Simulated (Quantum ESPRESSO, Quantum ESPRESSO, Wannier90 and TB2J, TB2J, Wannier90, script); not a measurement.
## TB2J couplings of TlCrTe2 against self-consistent energies

Aim: exchange couplings of TlCrTe2 from a Wannier model, and a test of them on the energies of other orders.

Method: PBE, plane waves, collinear spins, in Quantum ESPRESSO, Wannier90 and TB2J.

Most raw output is cut from this account.

### 1. The starting structure

The structure is trigonal, space group P-3m1 (No. 164). Conventional cell: a = 4.110 Å, b = 4.110 Å, c = 7.949 Å, α = 90.00°, β = 90.00°, γ = 120.00°. Cr has 6 Te at 2.78 Å nearest. Tl has 6 Te at 3.46 Å nearest. Nearest to Te lie 3 Cr at 2.78 Å and 3 Tl at 3.46 Å. Farther neighbours and most contacts between anions are not listed.

Coordinates:

```cif
data_structure
_symmetry_space_group_name_H-M 'P-3m1'
_symmetry_Int_Tables_number 164
_cell_length_a 4.1098
_cell_length_b 4.1098
_cell_length_c 7.9489
_cell_angle_alpha 90.000
_cell_angle_beta 90.000
_cell_angle_gamma 120.000
_cell_volume 116.27
loop_
_atom_site_label
_atom_site_type_symbol
_atom_site_symmetry_multiplicity
_atom_site_Wyckoff_symbol
_atom_site_fract_x
_atom_site_fract_y
_atom_site_fract_z
_atom_site_occupancy
Cr1 Cr 1 b 0.00000 0.00000 0.50000 1
Tl1 Tl 1 a 0.00000 0.00000 0.00000 1
Te1 Te 2 d 0.66667 0.33333 0.68330 1
```

The cell is taken from the Materials Project. The cell comes from a database of computed structures and need not be a phase that has been made.

### 2. The magnetic state

Isotropic couplings come from the two spin channels of a collinear state, so this run has no spin–orbit coupling. It also sets the energy scale for the windows.

Starting order: parallel moments.

scf.in reads:

```
&control
  calculation = 'scf', prefix = 'w', outdir = './tmp', pseudo_dir = './pseudo'
/
&system
  ibrav = 0, nat = 4, ntyp = 3
  ecutwfc = 96
  occupations = 'smearing', smearing = 'fd', degauss = 0.003675
  nbnd = 40
  nspin = 2
  starting_magnetization(1) = 0.321
/
&electrons
  conv_thr = 1e-09, mixing_beta = 0.4, mixing_mode = 'plain', electron_maxstep = 100
/
CELL_PARAMETERS angstrom
 4.10983299 0.00000000 0.00000000
 -2.05491650 3.55921978 0.00000000
 0.00000000 0.00000000 7.94888338
ATOMIC_SPECIES
 Cr 1.0 Cr.upf
 Tl 1.0 Tl.upf
 Te 1.0 Te.upf
ATOMIC_POSITIONS crystal
 Cr 0.00000000 0.00000000 0.50000000
 Tl 0.00000000 0.00000000 0.00000000
 Te 0.66666667 0.33333333 0.68330262
 Te 0.33333333 0.66666667 0.31669738
K_POINTS automatic
 4 4 2 0 0 0
```

Run with:

```console
$ OMP_NUM_THREADS=1 mpirun -n 4 pw.x -nk 4 -in scf.in > scf.out
```

Elapsed: 38 s, on 4 MPI ranks of Arm Neoverse V2, shared host.

Numbers from this step:

| Property | Result |
| --- | --- |
| Fermi energy | 9.587 eV |
| magnetization | 3.07 μB |
| absolute magnetization | 3.95 μB |

Spin moment in the sphere by atom:

```
atom  spin moment in the sphere (μB)
 Cr1                            3.19
 Tl2                           -0.01
 Te3                           -0.13
 Te4                           -0.13
```

The run ends ferromagnetic, in the typed pattern.

### 3. Non-self-consistent run

This interface needs every point of a uniform mesh, without symmetry, and many empty states for the outer window.

nscf.in reads:

```
&control
  calculation = 'nscf', prefix = 'w', outdir = './tmp', pseudo_dir = './pseudo', verbosity = 'low'
/
&system
  ibrav = 0, nat = 4, ntyp = 3
  ecutwfc = 96
  occupations = 'smearing', smearing = 'fd', degauss = 0.003675
  nbnd = 50
  nspin = 2
  starting_magnetization(1) = 0.321
  nosym = .true., noinv = .true.
/
&electrons
  conv_thr = 1e-09, mixing_beta = 0.4, mixing_mode = 'plain', electron_maxstep = 100, diago_full_acc = .true.
/
CELL_PARAMETERS angstrom
 4.10983299 0.00000000 0.00000000
 -2.05491650 3.55921978 0.00000000
 0.00000000 0.00000000 7.94888338
ATOMIC_SPECIES
 Cr 1.0 Cr.upf
 Tl 1.0 Tl.upf
 Te 1.0 Te.upf
ATOMIC_POSITIONS crystal
 Cr 0.00000000 0.00000000 0.50000000
 Tl 0.00000000 0.00000000 0.00000000
 Te 0.66666667 0.33333333 0.68330262
 Te 0.33333333 0.66666667 0.31669738
K_POINTS crystal
48
 0.0000000000 0.0000000000 0.0000000000 0.02083333
 0.0000000000 0.0000000000 0.3333333333 0.02083333
 0.0000000000 0.0000000000 0.6666666667 0.02083333
 ... (the rest of the uniform mesh)
```

Run with:

```console
$ OMP_NUM_THREADS=1 mpirun -n 4 pw.x -nk 4 -in nscf.in > nscf.out
```

Elapsed: 3.5 min, on 4 MPI ranks; 14 min of CPU time.

### 4. The interface to Wannier90, spin up

Overlaps and projections are written for Wannier90; the same call with spin_component = 'down' serves the other channel.

pw2wan.in reads:

```
&inputpp
  outdir = './tmp', prefix = 'w', seedname = 'w_up'
  write_mmn = .true., write_amn = .true., spin_component = 'up'
/
```

Run with:

```console
$ OMP_NUM_THREADS=1 mpirun -n 4 pw2wannier90.x -in pw2wan.in > pw2wannier90_up.out
```

Elapsed: 37 s, on 4 MPI ranks.

### 5. Wannier90, spin up

The subspace is chosen for smoothness across the zone with the frozen states kept; with no localisation steps the functions are the projections of the trial orbitals on that subspace.

w_up.win reads:

```
num_wann = 23
num_bands = 36
exclude_bands = 1-14
dis_win_max = 20.68
dis_froz_max = 12.59
dis_num_iter = 200
dis_conv_tol = 1e-7
dis_mix_ratio = 0.8
num_iter = 0
conv_tol = 1e-6
conv_window = 4
num_print_cycles = 50
guiding_centres = true
write_hr = true
write_xyz = true
begin projections
f=0.000000,0.000000,0.500000:s;d
f=0.000000,0.000000,0.000000:s;p;d
f=0.666667,0.333333,0.683303:s;p
f=0.333333,0.666667,0.316697:s;p
end projections
begin unit_cell_cart
ang
 4.10983299 0.00000000 0.00000000
 -2.05491650 3.55921978 0.00000000
 0.00000000 0.00000000 7.94888338
end unit_cell_cart
begin atoms_frac
Cr 0.00000000 0.00000000 0.50000000
Tl 0.00000000 0.00000000 0.00000000
Te 0.66666667 0.33333333 0.68330262
Te 0.33333333 0.66666667 0.31669738
end atoms_frac
mp_grid = 4 4 3
begin kpoints
 0.0000000000 0.0000000000 0.0000000000
 0.0000000000 0.0000000000 0.3333333333
 0.0000000000 0.0000000000 0.6666666667
 ... (the rest of the uniform mesh)
end kpoints
```

Run with:

```console
$ OMP_NUM_THREADS=1 mpirun -n 4 wannier90.x w_up > wannier90_up.out
```

Read from the output:

* gauge-invariant spread: 29.44 Å²
* diagonal spread: 0.01310 Å²
* off-diagonal spread: 12.77 Å²
* total spread: 42.22 Å²

Interpolated by postw90 (geninterp) along a path through the zone, the model misses the run's bands near the Fermi energy by 43 meV r.m.s. (188 meV at most).

### 6. Wannier90, spin down

w_dn.win is the same file as w_up.win; the overlaps are those of the other spin channel.

Run with:

```console
$ OMP_NUM_THREADS=1 mpirun -n 4 wannier90.x w_dn > wannier90_dn.out
```

Numbers from this step:

```yaml
gauge_invariant_spread: 30.76 Å²
diagonal_spread: 0.01207 Å²
off_diagonal_spread: 13.20 Å²
total_spread: 43.98 Å²
```

Interpolated by postw90 (geninterp) along a path through the zone, the model misses the run's bands near the Fermi energy by 31 meV r.m.s. (106 meV at most).

### 7. Couplings by TB2J, mesh 7×7×3

TB2J builds Green's functions from the two spin models and rotates the on-site exchange splitting of each magnetic atom.

Run with:

```console
$ OMP_NUM_THREADS=1 wann2J.py --posfile POSCAR --efermi 9.5869 --kmesh 7 7 3 --elements Cr --prefix_up w_up --prefix_down w_dn --emin -13.4 --nz 60 --rcut 8 --np 1 --output_path TB2J_results > tb2j.out
```

The first shells (meV; mean, least and largest); the sums below use all pairs:

| pair | distance (Å) | pairs | mean | least | largest |
| --- | --- | --- | --- | --- | --- |
| Cr-Cr | 4.110 | 6 | 6.77 | 6.73 | 6.84 |
| Cr-Cr | 7.118 | 6 | -0.071 | -0.0827 | -0.0476 |

A run on the coarser mesh 5×5×3 gave 5.98 meV for the first shell, so the couplings aren't converged in the mesh.

### 8. Order with parallel moments +

Each order is converged on its own, with no rigid moments, to test what the couplings predict.

order.in reads:

```
&control
  calculation = 'scf', prefix = 'w', outdir = './tmp', pseudo_dir = './pseudo'
/
&system
  ibrav = 0, nat = 4, ntyp = 3
  ecutwfc = 96
  occupations = 'smearing', smearing = 'fd', degauss = 0.003675
  nspin = 2
  starting_magnetization(1) = 0.321
/
&electrons
  conv_thr = 1e-07, mixing_beta = 0.25, mixing_mode = 'local-TF', electron_maxstep = 100
/
CELL_PARAMETERS angstrom
 4.10983299 0.00000000 0.00000000
 -2.05491650 3.55921978 0.00000000
 0.00000000 0.00000000 7.94888338
ATOMIC_SPECIES
 Cr 1.0 Cr.upf
 Tl 1.0 Tl.upf
 Te 1.0 Te.upf
ATOMIC_POSITIONS crystal
 Cr 0.00000000 0.00000000 0.50000000
 Tl 0.00000000 0.00000000 0.00000000
 Te 0.66666667 0.33333333 0.68330262
 Te 0.33333333 0.66666667 0.31669738
K_POINTS automatic
 9 9 4 0 0 0
```

Run with:

```console
$ OMP_NUM_THREADS=1 mpirun -n 4 pw.x -nk 4 -in order.in > order.out
```

It took 2.6 min on 4 MPI ranks.

The typed signs were kept, and the largest moment is 3.17 μB.

### 9. Order antiferro q=(0,1/2,0) +−

The next order is run with the same settings on a mesh of roughly like spacing.

order.in reads:

```
&control
  calculation = 'scf', prefix = 'w', outdir = './tmp', pseudo_dir = './pseudo'
/
&system
  ibrav = 0, nat = 8, ntyp = 4
  ecutwfc = 96
  occupations = 'smearing', smearing = 'fd', degauss = 0.003675
  nspin = 2
  starting_magnetization(1) = 0.321
  starting_magnetization(2) = -0.321
/
&electrons
  conv_thr = 1e-07, mixing_beta = 0.25, mixing_mode = 'local-TF', electron_maxstep = 100
/
CELL_PARAMETERS angstrom
 4.10983299 0.00000000 0.00000000
 -4.10983299 7.11843955 0.00000000
 0.00000000 0.00000000 7.94888338
ATOMIC_SPECIES
 Cr1 1.0 Cr.upf
 Cr2 1.0 Cr.upf
 Tl 1.0 Tl.upf
 Te 1.0 Te.upf
ATOMIC_POSITIONS crystal
 Cr1 0.00000000 0.00000000 0.50000000
 Cr2 0.00000000 0.50000000 0.50000000
 Tl 0.00000000 0.00000000 0.00000000
 Tl 0.00000000 0.50000000 0.00000000
 Te 0.66666667 0.16666666 0.68330262
 Te 0.66666667 0.66666667 0.68330262
 Te 0.33333333 0.33333334 0.31669738
 Te 0.33333333 0.83333333 0.31669738
K_POINTS automatic
 10 5 4 0 0 0
```

The job ended after 19 min (4 MPI ranks; 76 min of CPU time).

The typed signs were kept, and the largest moment is 3.08 μB.

### 10. Prediction against energy

With E = −Σ J e·e over ordered pairs, the couplings give each order's energy by summing J times the product of the signs. Wavevectors q are fractions of the reciprocal vectors of the primitive cell. Both columns are counted from the first order, in meV a magnetic atom.

```csv
order,largest moment (μB),self-consistent,from the couplings
ferro +,3.17,0.0,0.0
"antiferro q=(0,1/2,0) +−",3.08,63.6,53.8
```

### 11. Outcome

```yaml
energy_of_antiferro_q_0_1_over_2_0_above_the_first_order: 63.6 meV self-consistent, 53.8 meV from the couplings
```

In words: For antiferro q=(0,1/2,0) +− the couplings predict 53.8 meV and the self-consistent runs give 63.6 meV, a ratio of 0.85. Of the orders run, ferro + lies lowest. The couplings aren't converged in the mesh, so the ratios are rough. The couplings reach to 7.9 Å, describe small rotations about one state, and rest on the on-site splitting alone; TB2J also has known faults with misplaced Wannier centres. Other orders than these were not tried. The cell comes from a database of computed structures and need not be a phase that has been made.

[Logs and program files are shortened in this print: banners, set-up blocks, solver, clock and traceback lines can be left out without a mark of their own.]

[Logs are printed without paths, hosts, clocks, repeated set-up lines and the standing remarks that a program may print on its own settings, such as how far it seeks lower states.]

[Hosts, paths, dates, database ids (printed as entryN), source tags and the programs' standing remarks are cut or masked in the printed files.]

[Where a cell is said to come from a database of computed structures, the database is the Materials Project.]

[Lattice constants of own cells that a recipe calls measured were typed without a cited source.]

[This study's Quantum ESPRESSO runs used version 7.5.]
